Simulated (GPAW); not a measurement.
# Cost against accuracy in the optics of BP

Settings are changed, step by step, from a base run on BP.

Program: GPAW 26.7.0. Level of theory: DFT, PBE, plane-wave PAW (GPAW data sets), scalar-relativistic, RPA, optical limit. Results are calculated unless marked as measured.

## Step 1: The structure

Symmetry: F-43m, No. 216, cubic system. The conventional cell has a = 4.538 Å, b = 4.538 Å, c = 4.538 Å, α = 90.00°, β = 90.00°, γ = 90.00°. P has 4 B at 1.97 Å nearest. Nearest to B lie 4 P at 1.97 Å. Farther neighbours are not listed.

As a file:

```
P B
1.0
     0.00000    2.26900    2.26900
     2.26900    0.00000    2.26900
     2.26900    2.26900    0.00000
P B
1 1
Cartesian
  3.4035 3.4035 3.4035
  0.0000 0.0000 0.0000
```

## Step 2: Bands for the response

At the fixed density, many empty bands are solved on the mesh of the response, since the spectrum sums over them.

This step: DFT, PBE, plane-wave PAW (GPAW data sets), scalar-relativistic, bands at fixed density (GPAW 26.7.0).

Input file nscf.py:

```python
from ase.dft.bandgap import bandgap
from gpaw import GPAW, FermiDirac

calc = GPAW('gs.gpw').fixed_density(kpts={'size': (15, 15, 15), 'gamma': True}, nbands=26, convergence={'bands': 20},
                                    occupations=FermiDirac(0.001), txt='nscf.txt')
print('gap (eV)', bandgap(calc, output=None)[0])
print('direct gap (eV)', bandgap(calc, direct=True, output=None)[0])
print('top band over the Fermi level (eV)', min(calc.get_eigenvalues(kpt=k)[19] for k in range(len(calc.get_ibz_k_points()))) - calc.get_fermi_level())
calc.write('full.gpw', mode='all')
```

Started as:

```bash
$ OMP_NUM_THREADS=1 python nscf.py
```

Numbers of over 12 decimals in the logs are rounded to 6 here.

The program printed:

```text
Diagonalizing LCAO Hamiltonian
Converting LCAO to pw mode
convergence criteria:
- Maximum integral of absolute [eigenst]ate change: 4e-08 eV^2 / valence electron
maximum number of iterations: 150

SCF iterations
|iter     |      energy | eigst |  dens |
|iter:   1||             | +3.27 |       |
|iter:   2||             | +1.53 |       |
|iter:   3||             | -0.81 |       |
|iter:   4||             | -2.55 |       |
|iter:   5||             | -4.48 |       |
|iter:   6||             | -6.08 |       |
|iter:   7||             | -7.22 |       |
|iter:   8||             | -8.23c|       |
SCF steps: 8
  __  _  _
 | _ |_)|_||  |
 |__||  | ||/\| - 26.7.0

Versions:
  Python: 3.12.14
  ASE:    3.29.0
  Numpy:  2.5.5
  Scipy:  1.18.1
  Libxc:  7.0.0

Input parameters:
  mode=PW(ecut=550.0),
  convergence={'bands': 20},
  gpts=array([18, 18, 18]),
  kpts=MonkhorstPack(size=(15, 15, 15), gamma=True),
  maxiter=150,
  nbands=26,
  occupations=Occupations(name='fermi-dirac', width=0.001, fixmagmom=False),
  parallel={},
  xc=XC(name='PBE')

--- standard output ---
gap (eV) 1.245286
direct gap (eV) 3.405526
top band over the Fermi level (eV) 30.105842
```

Wall time 32 s (1 thread of Arm Neoverse V2, shared host); peak memory 0.18 GiB.

Read-outs, printed or worked out from the files:

```
gap on the k-mesh      : 1.245 eV
direct gap on the mesh : 3.406 eV
```

## Step 3: Dielectric function, RPA

Local fields let the induced charge screen the field inside the cell, which as a rule lowers ε, most along directions where the density is uneven.

This step: DFT, PBE, plane-wave PAW (GPAW data sets), scalar-relativistic, RPA, optical limit (GPAW 26.7.0).

Input file df.py:

```python
from gpaw.response.df import DielectricFunction

df = DielectricFunction('full.gpw', frequencies={'type': 'nonlinear', 'domega0': 0.03, 'omega2': 8},
                        ecut=70,
                        eta=0.12,
                        nbands=20,
                        txt='df.txt')
for direction in ['x']:
    df.get_dielectric_function(xc='RPA', direction=direction, filename=f'df_{direction}.csv')
```

Started as:

```bash
$ OMP_NUM_THREADS=1 python df.py
```

The program printed:

```text
Using integrator: PointIntegrator
NonLinearFrequencyDescriptor(from 0.000 to 52.646 eV, 472 points)
Nonperiodic BCs:  [False False False]
Using integrator: PointIntegrator
NonLinearFrequencyDescriptor(from 0.000 to 52.646 eV, 472 points)
Nonperiodic BCs:  [False False False]

Calculating chi0 body with:
    Ground state adapter containing:
    Number of spins: 1
    Number of kpoints: 3375
    Number of irreducible kpoints: 120
    Number of completely occupied states: 4
    Number of partially occupied states: 4

    Linear response parametrization:
    q_c: [0.0, 0.0, 0.0]
[...]
Calculating chi0 optical extensions with:
    Ground state adapter containing:
    Number of spins: 1
    Number of kpoints: 3375
    Number of irreducible kpoints: 120
    Number of completely occupied states: 4
    Number of partially occupied states: 4

    Linear response parametrization:
    Number of frequency points: 472
    Planewave cutoff: 70.0
    Number of bands: 20
    Number of planewaves: 27
    Broadening (eta): 0.12
Integrating chi0 head and wings.

Symmetries of q_c:
    Direct symmetries (Uq -> q): 24
    Indirect symmetries (TUq -> q): 24
In total 48 allowed symmetries.

120 groups of equivalent kpoints. 96.444444% reduction.

Integral kind: spectral function wings
```

The job ended after 4.6 s (1 thread; peak memory 0.21 GiB).

Read-outs, printed or worked out from the files:

* electronic dielectric constant ε∞, mean over x, y and z (by symmetry where fewer were run): 8.816
* main peak of Im epsilon, first axis: 5.794 eV

The Im ε, E ∥ x has structure finer than the step of the table below, so its rows give means over 0.5 eV, whole bins alone (the curve runs from 0 to 14.0 eV). Peaks (eV: height): 5.82: 30.4, 6.44: 30.0.

Values under the direct gap are tails of Lorentzian lines. The Im ε, E ∥ x by photon energy; means over each step:

| photon energy (eV) | Im ε, E ∥ x |
| --- | --- |
| 0.5 | 0.0273 |
| 1.0 | 0.0579 |
| 1.5 | 0.0960 |
| 2.0 | 0.150 |
| 2.5 | 0.242 |
| 3.0 | 0.481 |
| 3.5 | 2.17 |
| 4.0 | 4.23 |
| 4.5 | 6.86 |
| 5.0 | 10.3 |
| 5.5 | 20.3 |
| 6.0 | 23.7 |
| 6.5 | 23.3 |
| 7.0 | 11.8 |
| 7.5 | 7.26 |
| 8.0 | 7.29 |
| 8.5 | 7.65 |
| 9.0 | 5.23 |
| 9.5 | 3.26 |
| 10.0 | 2.67 |
| 10.5 | 2.98 |
| 11.0 | 2.84 |
| 11.5 | 2.25 |
| 12.0 | 1.51 |
| 12.5 | 1.56 |
| 13.0 | 1.47 |
| 13.5 | 1.32 |

## Step 4: Scissors of 0.25 eV

A scissors shift moves all empty bands up rigidly, as a cheap stand-in for the quasiparticle correction.

Edit df.py of step 3 so:

```diff
@@ -6,2 +6,3 @@
                         nbands=20,
+                        eshift=0.25,
                         txt='df.txt')
```

Started as:

```bash
$ OMP_NUM_THREADS=1 python df.py
```

The program printed:

```text
Using integrator: PointIntegrator
NonLinearFrequencyDescriptor(from 0.000 to 52.646 eV, 472 points)
Nonperiodic BCs:  [False False False]
Using integrator: PointIntegrator
NonLinearFrequencyDescriptor(from 0.000 to 52.646 eV, 472 points)
Nonperiodic BCs:  [False False False]

Calculating chi0 body with:
    Ground state adapter containing:
    Number of spins: 1
    Number of kpoints: 3375
    Number of irreducible kpoints: 120
    Number of completely occupied states: 4
    Number of partially occupied states: 4

    Linear response parametrization:
    q_c: [0.0, 0.0, 0.0]
[...]
Calculating chi0 optical extensions with:
    Ground state adapter containing:
    Number of spins: 1
    Number of kpoints: 3375
    Number of irreducible kpoints: 120
    Number of completely occupied states: 4
    Number of partially occupied states: 4

    Linear response parametrization:
    Number of frequency points: 472
    Planewave cutoff: 70.0
    Number of bands: 20
    Number of planewaves: 27
    Broadening (eta): 0.12
Integrating chi0 head and wings.

Symmetries of q_c:
    Direct symmetries (Uq -> q): 24
    Indirect symmetries (TUq -> q): 24
In total 48 allowed symmetries.

120 groups of equivalent kpoints. 96.444444% reduction.

Integral kind: spectral function wings
```

Run time: 4.7 s. Hardware: 1 thread; peak memory 0.21 GiB.

This step gave:

| Item | Value |
| --- | --- |
| electronic dielectric constant ε∞, mean over x, y and z (by symmetry where fewer were run) | 8.518 |
| main peak of Im epsilon, first axis | 6.043 eV |

The Im ε has structure finer than the step of the table below, so its rows give means over 0.5 eV, whole bins alone (the curve runs from 0 to 14.0 eV). Peaks (eV: height): base run 5.82: 30.4, 6.44: 30.0; scissors of 0.25 eV 6.02: 30.3, 6.66: 29.8.

The runs together. The Im ε by photon energy; means over each step:

| photon energy (eV) | base run | scissors of 0.25 eV |
| --- | --- | --- |
| 0.5 | 0.0273 | 0.0238 |
| 1.0 | 0.0579 | 0.0502 |
| 1.5 | 0.0960 | 0.0822 |
| 2.0 | 0.150 | 0.126 |
| 2.5 | 0.242 | 0.193 |
| 3.0 | 0.481 | 0.328 |
| 3.5 | 2.17 | 0.930 |
| 4.0 | 4.23 | 3.52 |
| 4.5 | 6.86 | 5.73 |
| 5.0 | 10.3 | 8.03 |
| 5.5 | 20.3 | 13.5 |
| 6.0 | 23.7 | 26.1 |
| 6.5 | 23.3 | 23.5 |
| 7.0 | 11.8 | 16.6 |
| 7.5 | 7.26 | 8.96 |
| 8.0 | 7.29 | 6.83 |
| 8.5 | 7.65 | 8.10 |
| 9.0 | 5.23 | 6.41 |
| 9.5 | 3.26 | 4.13 |
| 10.0 | 2.67 | 2.76 |
| 10.5 | 2.98 | 2.75 |
| 11.0 | 2.84 | 3.07 |
| 11.5 | 2.25 | 2.58 |
| 12.0 | 1.51 | 1.80 |
| 12.5 | 1.56 | 1.51 |
| 13.0 | 1.47 | 1.55 |
| 13.5 | 1.32 | 1.42 |

ε∞ goes from 8.82 to 8.52 and the main peak goes from 5.79 to 6.04 eV, at about the same cost with the bands' step included (this step alone took 4.7 s, against 4.6 s).

## Step 5: Scissors of 0.5 eV

Edit df.py of step 4 so:

```diff
@@ -6,3 +6,3 @@
                         nbands=20,
-                        eshift=0.25,
+                        eshift=0.5,
                         txt='df.txt')
```

Started as:

```bash
$ OMP_NUM_THREADS=1 python df.py
```

The program printed:

```text
Using integrator: PointIntegrator
NonLinearFrequencyDescriptor(from 0.000 to 52.646 eV, 472 points)
Nonperiodic BCs:  [False False False]
Using integrator: PointIntegrator
NonLinearFrequencyDescriptor(from 0.000 to 52.646 eV, 472 points)
Nonperiodic BCs:  [False False False]

Calculating chi0 body with:
    Ground state adapter containing:
    Number of spins: 1
    Number of kpoints: 3375
    Number of irreducible kpoints: 120
    Number of completely occupied states: 4
    Number of partially occupied states: 4

    Linear response parametrization:
    q_c: [0.0, 0.0, 0.0]
[...]
Calculating chi0 optical extensions with:
    Ground state adapter containing:
    Number of spins: 1
    Number of kpoints: 3375
    Number of irreducible kpoints: 120
    Number of completely occupied states: 4
    Number of partially occupied states: 4

    Linear response parametrization:
    Number of frequency points: 472
    Planewave cutoff: 70.0
    Number of bands: 20
    Number of planewaves: 27
    Broadening (eta): 0.12
Integrating chi0 head and wings.

Symmetries of q_c:
    Direct symmetries (Uq -> q): 24
    Indirect symmetries (TUq -> q): 24
In total 48 allowed symmetries.

120 groups of equivalent kpoints. 96.444444% reduction.

Integral kind: spectral function wings
```

Wall time 4.7 s (1 thread); peak memory 0.21 GiB.

Numbers from this step:

| Property | Result |
| --- | --- |
| electronic dielectric constant ε∞, mean over x, y and z (by symmetry where fewer were run) | 8.242 |
| main peak of Im epsilon, first axis | 6.292 eV |

The Im ε has structure finer than the step of the table below, so its rows give means over 0.5 eV, whole bins alone (the curve runs from 0 to 14.0 eV). Peaks (eV: height): base run 5.82: 30.4, 6.44: 30.0; scissors of 0.5 eV 6.28: 30.5, 6.93: 30.1.

The runs together. Table of Im ε by photon energy; means over each step:

| photon energy (eV) | base run | scissors of 0.5 eV |
| --- | --- | --- |
| 0.5 | 0.0273 | 0.0209 |
| 1.0 | 0.0579 | 0.0438 |
| 1.5 | 0.0960 | 0.0711 |
| 2.0 | 0.150 | 0.107 |
| 2.5 | 0.242 | 0.159 |
| 3.0 | 0.481 | 0.250 |
| 3.5 | 2.17 | 0.488 |
| 4.0 | 4.23 | 2.18 |
| 4.5 | 6.86 | 4.24 |
| 5.0 | 10.3 | 6.88 |
| 5.5 | 20.3 | 10.3 |
| 6.0 | 23.7 | 20.3 |
| 6.5 | 23.3 | 23.7 |
| 7.0 | 11.8 | 23.3 |
| 7.5 | 7.26 | 11.8 |
| 8.0 | 7.29 | 7.28 |
| 8.5 | 7.65 | 7.30 |
| 9.0 | 5.23 | 7.66 |
| 9.5 | 3.26 | 5.25 |
| 10.0 | 2.67 | 3.27 |
| 10.5 | 2.98 | 2.68 |
| 11.0 | 2.84 | 2.99 |
| 11.5 | 2.25 | 2.84 |
| 12.0 | 1.51 | 2.27 |
| 12.5 | 1.56 | 1.51 |
| 13.0 | 1.47 | 1.57 |
| 13.5 | 1.32 | 1.48 |

ε∞ goes from 8.82 to 8.24 and the main peak goes from 5.79 to 6.29 eV, at about the same cost with the bands' step included (this step alone took 4.7 s, against 4.6 s).

## Step 6: Scissors of 0.75 eV

Edit df.py of step 5 so:

```diff
@@ -6,3 +6,3 @@
                         nbands=20,
-                        eshift=0.5,
+                        eshift=0.75,
                         txt='df.txt')
```

Started as:

```bash
$ OMP_NUM_THREADS=1 python df.py
```

The program printed:

```text
Using integrator: PointIntegrator
NonLinearFrequencyDescriptor(from 0.000 to 52.646 eV, 472 points)
Nonperiodic BCs:  [False False False]
Using integrator: PointIntegrator
NonLinearFrequencyDescriptor(from 0.000 to 52.646 eV, 472 points)
Nonperiodic BCs:  [False False False]

Calculating chi0 body with:
    Ground state adapter containing:
    Number of spins: 1
    Number of kpoints: 3375
    Number of irreducible kpoints: 120
    Number of completely occupied states: 4
    Number of partially occupied states: 4

    Linear response parametrization:
    q_c: [0.0, 0.0, 0.0]
[...]
Calculating chi0 optical extensions with:
    Ground state adapter containing:
    Number of spins: 1
    Number of kpoints: 3375
    Number of irreducible kpoints: 120
    Number of completely occupied states: 4
    Number of partially occupied states: 4

    Linear response parametrization:
    Number of frequency points: 472
    Planewave cutoff: 70.0
    Number of bands: 20
    Number of planewaves: 27
    Broadening (eta): 0.12
Integrating chi0 head and wings.

Symmetries of q_c:
    Direct symmetries (Uq -> q): 24
    Indirect symmetries (TUq -> q): 24
In total 48 allowed symmetries.

120 groups of equivalent kpoints. 96.444444% reduction.

Integral kind: spectral function wings
```

Wall time 4.7 s (1 thread); peak memory 0.21 GiB.

This step gave:

```
electronic dielectric constant ε∞, mean over x, y and z (by symmetry where fewer were run) : 7.987
main peak of Im epsilon, first axis                                                        : 6.542 eV
```

The Im ε has structure finer than the step of the table below, so its rows give means over 0.5 eV, whole bins alone (the curve runs from 0 to 14.0 eV). Peaks (eV: height): base run 5.82: 30.4, 6.44: 30.0; scissors of 0.75 eV 6.55: 30.5, 7.15: 29.7.

The runs together. The Im ε by photon energy; means over each step:

| photon energy (eV) | base run | scissors of 0.75 eV |
| --- | --- | --- |
| 0.5 | 0.0273 | 0.0185 |
| 1.0 | 0.0579 | 0.0386 |
| 1.5 | 0.0960 | 0.0621 |
| 2.0 | 0.150 | 0.0921 |
| 2.5 | 0.242 | 0.134 |
| 3.0 | 0.481 | 0.200 |
| 3.5 | 2.17 | 0.334 |
| 4.0 | 4.23 | 0.936 |
| 4.5 | 6.86 | 3.53 |
| 5.0 | 10.3 | 5.73 |
| 5.5 | 20.3 | 8.04 |
| 6.0 | 23.7 | 13.5 |
| 6.5 | 23.3 | 26.1 |
| 7.0 | 11.8 | 23.5 |
| 7.5 | 7.26 | 16.6 |
| 8.0 | 7.29 | 8.98 |
| 8.5 | 7.65 | 6.85 |
| 9.0 | 5.23 | 8.11 |
| 9.5 | 3.26 | 6.44 |
| 10.0 | 2.67 | 4.13 |
| 10.5 | 2.98 | 2.77 |
| 11.0 | 2.84 | 2.76 |
| 11.5 | 2.25 | 3.08 |
| 12.0 | 1.51 | 2.59 |
| 12.5 | 1.56 | 1.81 |
| 13.0 | 1.47 | 1.52 |
| 13.5 | 1.32 | 1.56 |

ε∞ goes from 8.82 to 7.99 and the main peak goes from 5.79 to 6.54 eV, at about the same cost with the bands' step included (this step alone took 4.7 s, against 4.6 s).

(Continued in part 2 of 2.)

[Machine, clock and banner lines and Python warnings are left out of the logs.]

[Logs are printed without paths, hosts, clocks, repeated set-up lines and the standing remarks that a program may print on its own settings, such as how far it seeks lower states.]

[Hosts, paths, dates, database ids (printed as entryN), source tags and the programs' standing remarks are cut or masked in the printed files.]
